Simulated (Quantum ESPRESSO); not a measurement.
# CsBr (Pm-3m): from the cell to the phonon bands

How does CsBr (Pm-3m) vibrate, and is this structure a minimum?

Program: Quantum ESPRESSO 7.5. Level of theory: DFT PBE, scalar-relativistic, plane waves, PseudoDojo norm-conserving pseudopotentials. Results are calculated unless marked as measured.

The database entry behind the starting cell differs from later determinations by our own check (0.1 to 0.3 % short, probably kX units), so it need not match the best structure at ambient conditions.

## Step 1: Starting point

The structure is cubic, space group Pm-3m (No. 221). Conventional cell: a = 4.286 Å, b = 4.286 Å, c = 4.286 Å, α = 90.00°, β = 90.00°, γ = 90.00°. Cs has 8 Br at 3.71 Å nearest. Nearest to Br lie 8 Cs at 3.71 Å. Farther neighbours and most contacts between anions are not listed.

## Step 2: A first look

Before anything dear is run, a loose run with smearing shows whether this is a metal and how far the cell is from rest.

The input, probe.in:

```
&CONTROL
  calculation = 'scf'
  prefix      = 'x'
  outdir      = './tmp'
  pseudo_dir  = './pseudo'
  tprnfor     = .true.
  tstress     = .true.
  verbosity   = 'high'
/
&SYSTEM
  ibrav       = 0
  nat         = 2
  ntyp        = 2
  ecutwfc     = 55.0
  occupations = 'smearing'
  smearing    = 'gaussian'
  degauss     = 0.01
/
&ELECTRONS
  conv_thr         = 1.0d-07
  mixing_beta      = 0.7
  electron_maxstep = 100
/
ATOMIC_SPECIES
 Cs    132.9055  Cs.upf
 Br     79.9040  Br.upf
CELL_PARAMETERS angstrom
     4.286000000    0.000000000    0.000000000
     0.000000000    4.286000000    0.000000000
     0.000000000    0.000000000    4.286000000
ATOMIC_POSITIONS crystal
 Cs     0.000000000   0.000000000   0.000000000
 Br     0.500000000   0.500000000   0.500000000
K_POINTS automatic
 4 4 4 0 0 0
```

The run is started by

```sh
$ OMP_NUM_THREADS=1 mpirun -n 4 pw.x -nk 4 -in probe.in > probe.out
```

The program printed:

```text
[banners, grids, parts of the stress and lines that vanish by symmetry left out]
Program PWSCF v.7.5
     Message from routine setup:
     using ibrav=0 with symmetry is DISCOURAGED, use correct ibrav instead
[...]
kinetic-energy cutoff     =      55.0000  Ry
     charge density cutoff     =     220.0000  Ry
     scf convergence threshold =      1.0E-07
[...]
Exchange-correlation= PBE
                           (   1   4   3   4   0   0   0)
[...]
48 Sym. Ops., with inversion, found
[...]
(     0          1          0      )
                  (     0          0          1      )
[...]
(  0.0000000  1.0000000  0.0000000 )
                  (  0.0000000  0.0000000  1.0000000 )
[...]
(     0         -1          0      )
                  (     0          0          1      )
[...]
(  0.0000000 -1.0000000  0.0000000 )
[...]
(     0          0          1      )
                  (     1          0          0      )
[...]
( -1.0000000  0.0000000  0.0000000 )
                  (  0.0000000  1.0000000  0.0000000 )
[...]
number of k points=    10  Gaussian smearing, width (Ry)=  0.0100
[...]
End of self-consistent calculation
[...]
the Fermi energy is     5.7382 ev
!    total energy              =     -78.47852228 Ry
[...]
convergence has been achieved in   6 iterations
[...]
atom    1 type  1   force =     0.00000000    0.00000000    0.00000000
     atom    2 type  2   force =     0.00000000    0.00000000    0.00000000
[...]
Total force =     0.000000     Total SCF correction =     0.000000
[...]
total   stress  (Ry/bohr**3)                   (kbar)     P=       10.28
[...]
XML data file, charge density, pseudopotentials, collected wavefunctions

   JOB DONE.
```

Elapsed: 2.5 s, on 4 MPI ranks of Arm Neoverse V2, shared host; 9.5 s of CPU time.

This step gave:

```
volume per atom   : 39.37 Å³
pressure          : 1.028 GPa
gap on the k-mesh : 4.526 eV
```

A gap of 4.5 eV opens on this mesh, so the crystal is taken as an insulator; the start stands at 1.0 GPa.

## Step 3: Relaxation

The relaxation runs at a cutoff a fifth above that of the response, since stress converges more slowly with the basis than frequencies do. Forces and stress are brought to rest with tight thresholds.

The input, relax.in:

```
&CONTROL
  calculation   = 'vc-relax'
  prefix        = 'x'
  outdir        = './tmp'
  pseudo_dir    = './pseudo'
  tprnfor       = .true.
  tstress       = .true.
  forc_conv_thr = 2.0d-05
  etot_conv_thr = 1.0d-07
  nstep         = 40
/
&SYSTEM
  ibrav       = 0
  nat         = 2
  ntyp        = 2
  ecutwfc     = 66
  occupations = 'fixed'
  nbnd        = 10
/
&ELECTRONS
  conv_thr         = 1.0d-11
  mixing_beta      = 0.7
  electron_maxstep = 100
/
&IONS
/
&CELL
  press_conv_thr = 0.2
/
ATOMIC_SPECIES
 Cs    132.9055  Cs.upf
 Br     79.9040  Br.upf
CELL_PARAMETERS angstrom
     4.286000000    0.000000000    0.000000000
     0.000000000    4.286000000    0.000000000
     0.000000000    0.000000000    4.286000000
ATOMIC_POSITIONS crystal
 Cs     0.000000000   0.000000000   0.000000000
 Br     0.500000000   0.500000000   0.500000000
K_POINTS automatic
 6 6 6 0 0 0
```

The run is started by

```sh
$ OMP_NUM_THREADS=1 mpirun -n 4 pw.x -nk 4 -in relax.in > relax.out
```

The program printed:

```text
[banners, grids, parts of the stress and lines that vanish by symmetry left out]
[banner, memory and clock lines left out]
Program PWSCF v.7.5

[...]
kinetic-energy cutoff     =      66.0000  Ry
     charge density cutoff     =     264.0000  Ry
     scf convergence threshold =      1.0E-11
[...]
energy convergence thresh.=      1.0E-07
     force convergence thresh. =      2.0E-05
     press convergence thresh. =      2.0E-01
     Exchange-correlation= PBE
                           (   1   4   3   4   0   0   0)
[...]
48 Sym. Ops., with inversion, found
[...]
number of k points=    20
[...]
c_bands:  1 eigenvalues not converged
[...]
End of self-consistent calculation
[...]
highest occupied, lowest unoccupied level (ev):     3.1295    7.6571
!    total energy              =     -78.47862186 Ry
[...]
convergence has been achieved in   9 iterations
[...]
atom    1 type  1   force =     0.00000000    0.00000000    0.00000000
     atom    2 type  2   force =     0.00000000    0.00000000    0.00000000
     Total force =     0.000000     Total SCF correction =     0.000000
[...]
total   stress  (Ry/bohr**3)                   (kbar)     P=       10.24
[...]
number of bfgs steps    =   0
[...]
CELL_PARAMETERS (angstrom)
[...]
ATOMIC_POSITIONS (crystal)
Cs               0.0000000000        0.0000000000        0.0000000000
Br               0.5000000000        0.5000000000        0.5000000000
[...]
New effective cutoffs (rho, wfc):  262.68   65.77
[...]
End of self-consistent calculation
[...]
highest occupied, lowest unoccupied level (ev):     3.0847    7.5929
!    total energy              =     -78.47880686 Ry
[...]
convergence has been achieved in   7 iterations
[...]
atom    1 type  1   force =     0.00000000    0.00000000    0.00000000
     atom    2 type  2   force =     0.00000000    0.00000000    0.00000000
     Total force =     0.000000     Total SCF correction =     0.000000
[...]
total   stress  (Ry/bohr**3)                   (kbar)     P=        9.35
[...]
number of bfgs steps    =   1
[...]
WARNING: bfgs curvature condition failed, Theta= 0.873
[...]
CELL_PARAMETERS (angstrom)
[...]
ATOMIC_POSITIONS (crystal)
Cs               0.0000000000        0.0000000000        0.0000000000
Br               0.5000000000        0.5000000000        0.5000000000
[...]
New effective cutoffs (rho, wfc):  261.68   65.52
[...]
End of self-consistent calculation
[...]
highest occupied, lowest unoccupied level (ev):     3.0360    7.5229
!    total energy              =     -78.47899191 Ry
[...]
convergence has been achieved in   8 iterations
[...]
atom    1 type  1   force =     0.00000000    0.00000000    0.00000000
     atom    2 type  2   force =     0.00000000    0.00000000    0.00000000
     Total force =     0.000000     Total SCF correction =     0.000000
[...]
total   stress  (Ry/bohr**3)                   (kbar)     P=        8.40
[...]
number of bfgs steps    =   2
[...]
CELL_PARAMETERS (angstrom)
[...]
ATOMIC_POSITIONS (crystal)
[...]
New effective cutoffs (rho, wfc):  260.18   65.15
[...]
End of self-consistent calculation
[...]
atom    1 type  1   force =     0.00000000    0.00000000    0.00000000
     atom    2 type  2   force =     0.00000000    0.00000000    0.00000000
     Total force =     0.000000     Total SCF correction =     0.000000
[...]
total   stress  (Ry/bohr**3)                   (kbar)     P=        2.38
[...]
number of bfgs steps    =   5
[...]
New effective cutoffs (rho, wfc):  251.81   63.05
[...]
highest occupied, lowest unoccupied level (ev):     2.5849    6.8490
!    total energy              =     -78.47986967 Ry
[...]
convergence has been achieved in   9 iterations
[...]
atom    1 type  1   force =     0.00000000    0.00000000    0.00000000
     atom    2 type  2   force =     0.00000000    0.00000000    0.00000000
     Total force =     0.000000     Total SCF correction =     0.000000
[...]
total   stress  (Ry/bohr**3)                   (kbar)     P=        0.17
[...]
number of bfgs steps    =   6
[...]
New effective cutoffs (rho, wfc):  251.59   62.99
[...]
highest occupied, lowest unoccupied level (ev):     2.5751    6.8345
!    total energy              =     -78.47987010 Ry
[...]
convergence has been achieved in   7 iterations
[...]
atom    1 type  1   force =     0.00000000    0.00000000    0.00000000
     atom    2 type  2   force =     0.00000000    0.00000000    0.00000000
     Total force =     0.000000     Total SCF correction =     0.000000
[...]
total   stress  (Ry/bohr**3)                   (kbar)     P=        0.01
[...]
number of bfgs steps    =   7
[...]
small trust_radius: resetting bfgs history
[...]
CELL_PARAMETERS (angstrom)
[...]
ATOMIC_POSITIONS (crystal)
[...]
New effective cutoffs (rho, wfc):  251.59   62.99
[...]
End of self-consistent calculation
[...]
highest occupied, lowest unoccupied level (ev):     2.5751    6.8344
!    total energy              =     -78.47987010 Ry
[...]
convergence has been achieved in   2 iterations
[...]
atom    1 type  1   force =     0.00000000    0.00000000    0.00000000
     atom    2 type  2   force =     0.00000000    0.00000000    0.00000000
     Total force =     0.000000     Total SCF correction =     0.000000
[...]
total   stress  (Ry/bohr**3)                   (kbar)     P=        0.01
[...]
bfgs converged in   9 scf cycles and   8 bfgs steps
[...]
End of BFGS Geometry Optimization
     Final enthalpy           =     -78.4798700953 Ry
     File ./tmp/x.bfgs deleted, as requested
[...]
CELL_PARAMETERS (angstrom)
[...]
ATOMIC_POSITIONS (crystal)
Cs               0.0000000000        0.0000000000        0.0000000000
Br               0.5000000000        0.5000000000        0.5000000000
[...]
Final scf calculation at the relaxed structure.
[...]
kinetic-energy cutoff     =      66.0000  Ry
     charge density cutoff     =     264.0000  Ry
     scf convergence threshold =      1.0E-13
[...]
press convergence thresh. =      2.0E-01
     Exchange-correlation= PBE
                           (   1   4   3   4   0   0   0)
[...]
48 Sym. Ops., with inversion, found
[...]
number of k points=    20
[...]
c_bands:  1 eigenvalues not converged
     c_bands:  1 eigenvalues not converged
     c_bands:  1 eigenvalues not converged
     c_bands:  1 eigenvalues not converged
[...]
End of self-consistent calculation
[...]
highest occupied, lowest unoccupied level (ev):     2.5751    6.8344
!    total energy              =     -78.47987456 Ry
[...]
convergence has been achieved in  13 iterations
[...]
atom    1 type  1   force =     0.00000000    0.00000000    0.00000000
     atom    2 type  2   force =     0.00000000    0.00000000    0.00000000
     Total force =     0.000000     Total SCF correction =     0.000000
[...]
total   stress  (Ry/bohr**3)                   (kbar)     P=        0.00
[...]
XML data file, charge density, pseudopotentials, collected wavefunctions
```

Run time: 41 s. Hardware: 4 MPI ranks; 2.7 min of CPU time.

Step by step:

| step | energy less that of the first step (eV) | largest force (eV/Å) | pressure (GPa) | volume (Å³) |
| --- | --- | --- | --- | --- |
| 1 | 0.0000 | 0.0000 | 1.02 | 78.73 |
| 2 | -0.0025 | 0.0000 | 0.93 | 79.14 |
| 3 | -0.0050 | 0.0000 | 0.84 | 79.60 |
| 4 | -0.0083 | 0.0000 | 0.70 | 80.28 |
| 5 | -0.0122 | 0.0000 | 0.51 | 81.32 |
| 6 | -0.0159 | 0.0000 | 0.24 | 82.89 |
| 7 | -0.0170 | 0.0000 | 0.02 | 84.32 |
| 8 | -0.0170 | 0.0000 | 0.00 | 84.43 |
| 9 | -0.0170 | 0.0000 | 0.00 | 84.43 |
| 10 | -0.0170 | 0.0000 | 0.00 | 84.43 |

| conventional cell, symmetrised | before | after | change |
| --- | --- | --- | --- |
| a (Å) | 4.286 | 4.387 | +2.4 % |
| b (Å) | 4.286 | 4.387 | +2.4 % |
| c (Å) | 4.286 | 4.387 | +2.4 % |
| volume (Å³/atom) | 39.37 | 42.22 | +7.2 % |

The relaxed structure:

```
Cs Br
1.0
     4.38704    0.00000    0.00000
     0.00000    4.38704    0.00000
     0.00000    0.00000    4.38704
Cs Br
1 1
Cartesian
  0.0000 0.0000 0.0000
  2.1935 2.1935 2.1935
```

The last row of the table of steps is pw.x's closing run on a basis chosen anew for the final cell, so its energy can jump.

Read from the output:

```
volume per atom   : 42.22 Å³
pressure          : 0 GPa
gap on the k-mesh : 4.259 eV
```

The volume changes by +7.2 % from the cell with which this run began.

## Step 4: Self-consistent run for the response

The response is built on this ground state, so it is converged far tighter than an energy would need. With a gap, occupations are fixed, which also allows the response to an electric field.

The input, scf.in:

```
&CONTROL
  calculation = 'scf'
  prefix      = 'x'
  outdir      = './tmp'
  pseudo_dir  = './pseudo'
  tprnfor     = .true.
  tstress     = .true.
/
&SYSTEM
  ibrav       = 0
  nat         = 2
  ntyp        = 2
  ecutwfc     = 55.0
  occupations = 'fixed'
  nbnd        = 10
/
&ELECTRONS
  conv_thr         = 1.0d-12
  mixing_beta      = 0.7
  electron_maxstep = 100
/
ATOMIC_SPECIES
 Cs    132.9055  Cs.upf
 Br     79.9040  Br.upf
CELL_PARAMETERS angstrom
     4.387044756    0.000000000    0.000000000
     0.000000000    4.387044756    0.000000000
     0.000000000    0.000000000    4.387044756
ATOMIC_POSITIONS crystal
 Cs     0.000000000   0.000000000   0.000000000
 Br     0.500000000   0.500000000   0.500000000
K_POINTS automatic
 8 8 8 0 0 0
```

The run is started by

```sh
$ OMP_NUM_THREADS=1 mpirun -n 4 pw.x -nk 4 -in scf.in > scf.out
```

The program printed:

```text
[banners, grids, parts of the stress and lines that vanish by symmetry left out]
[banner, memory and clock lines left out]
Program PWSCF v.7.5

[...]
kinetic-energy cutoff     =      55.0000  Ry
     charge density cutoff     =     220.0000  Ry
     scf convergence threshold =      1.0E-12
[...]
Exchange-correlation= PBE
                           (   1   4   3   4   0   0   0)
[...]
48 Sym. Ops., with inversion, found
[...]
number of k points=    35
[...]
c_bands:  1 eigenvalues not converged
[...]
End of self-consistent calculation
[...]
highest occupied, lowest unoccupied level (ev):     2.5751    6.8344
!    total energy              =     -78.47986015 Ry
[...]
convergence has been achieved in  11 iterations
[...]
atom    1 type  1   force =     0.00000000    0.00000000    0.00000000
     atom    2 type  2   force =     0.00000000    0.00000000    0.00000000
     Total force =     0.000000     Total SCF correction =     0.000000
[...]
total   stress  (Ry/bohr**3)                   (kbar)     P=        0.01
[...]
XML data file, charge density, pseudopotentials, collected wavefunctions
```

Elapsed: 7.3 s, on 4 MPI ranks; 29 s of CPU time.

Read from the output:

```
pressure : 0.001 GPa
```

The cell stands at 0.001 GPa, close enough for phonons.

[end of part 1 of 5]

[Host names and launcher messages were left out of these logs when they were recorded.]

[Logs are printed without paths, hosts, clocks, repeated set-up lines and the standing remarks that a program may print on its own settings, such as how far it seeks lower states.]

[Hosts, paths, dates, database ids (printed as entryN), source tags and the programs' standing remarks are cut or masked in the printed files.]
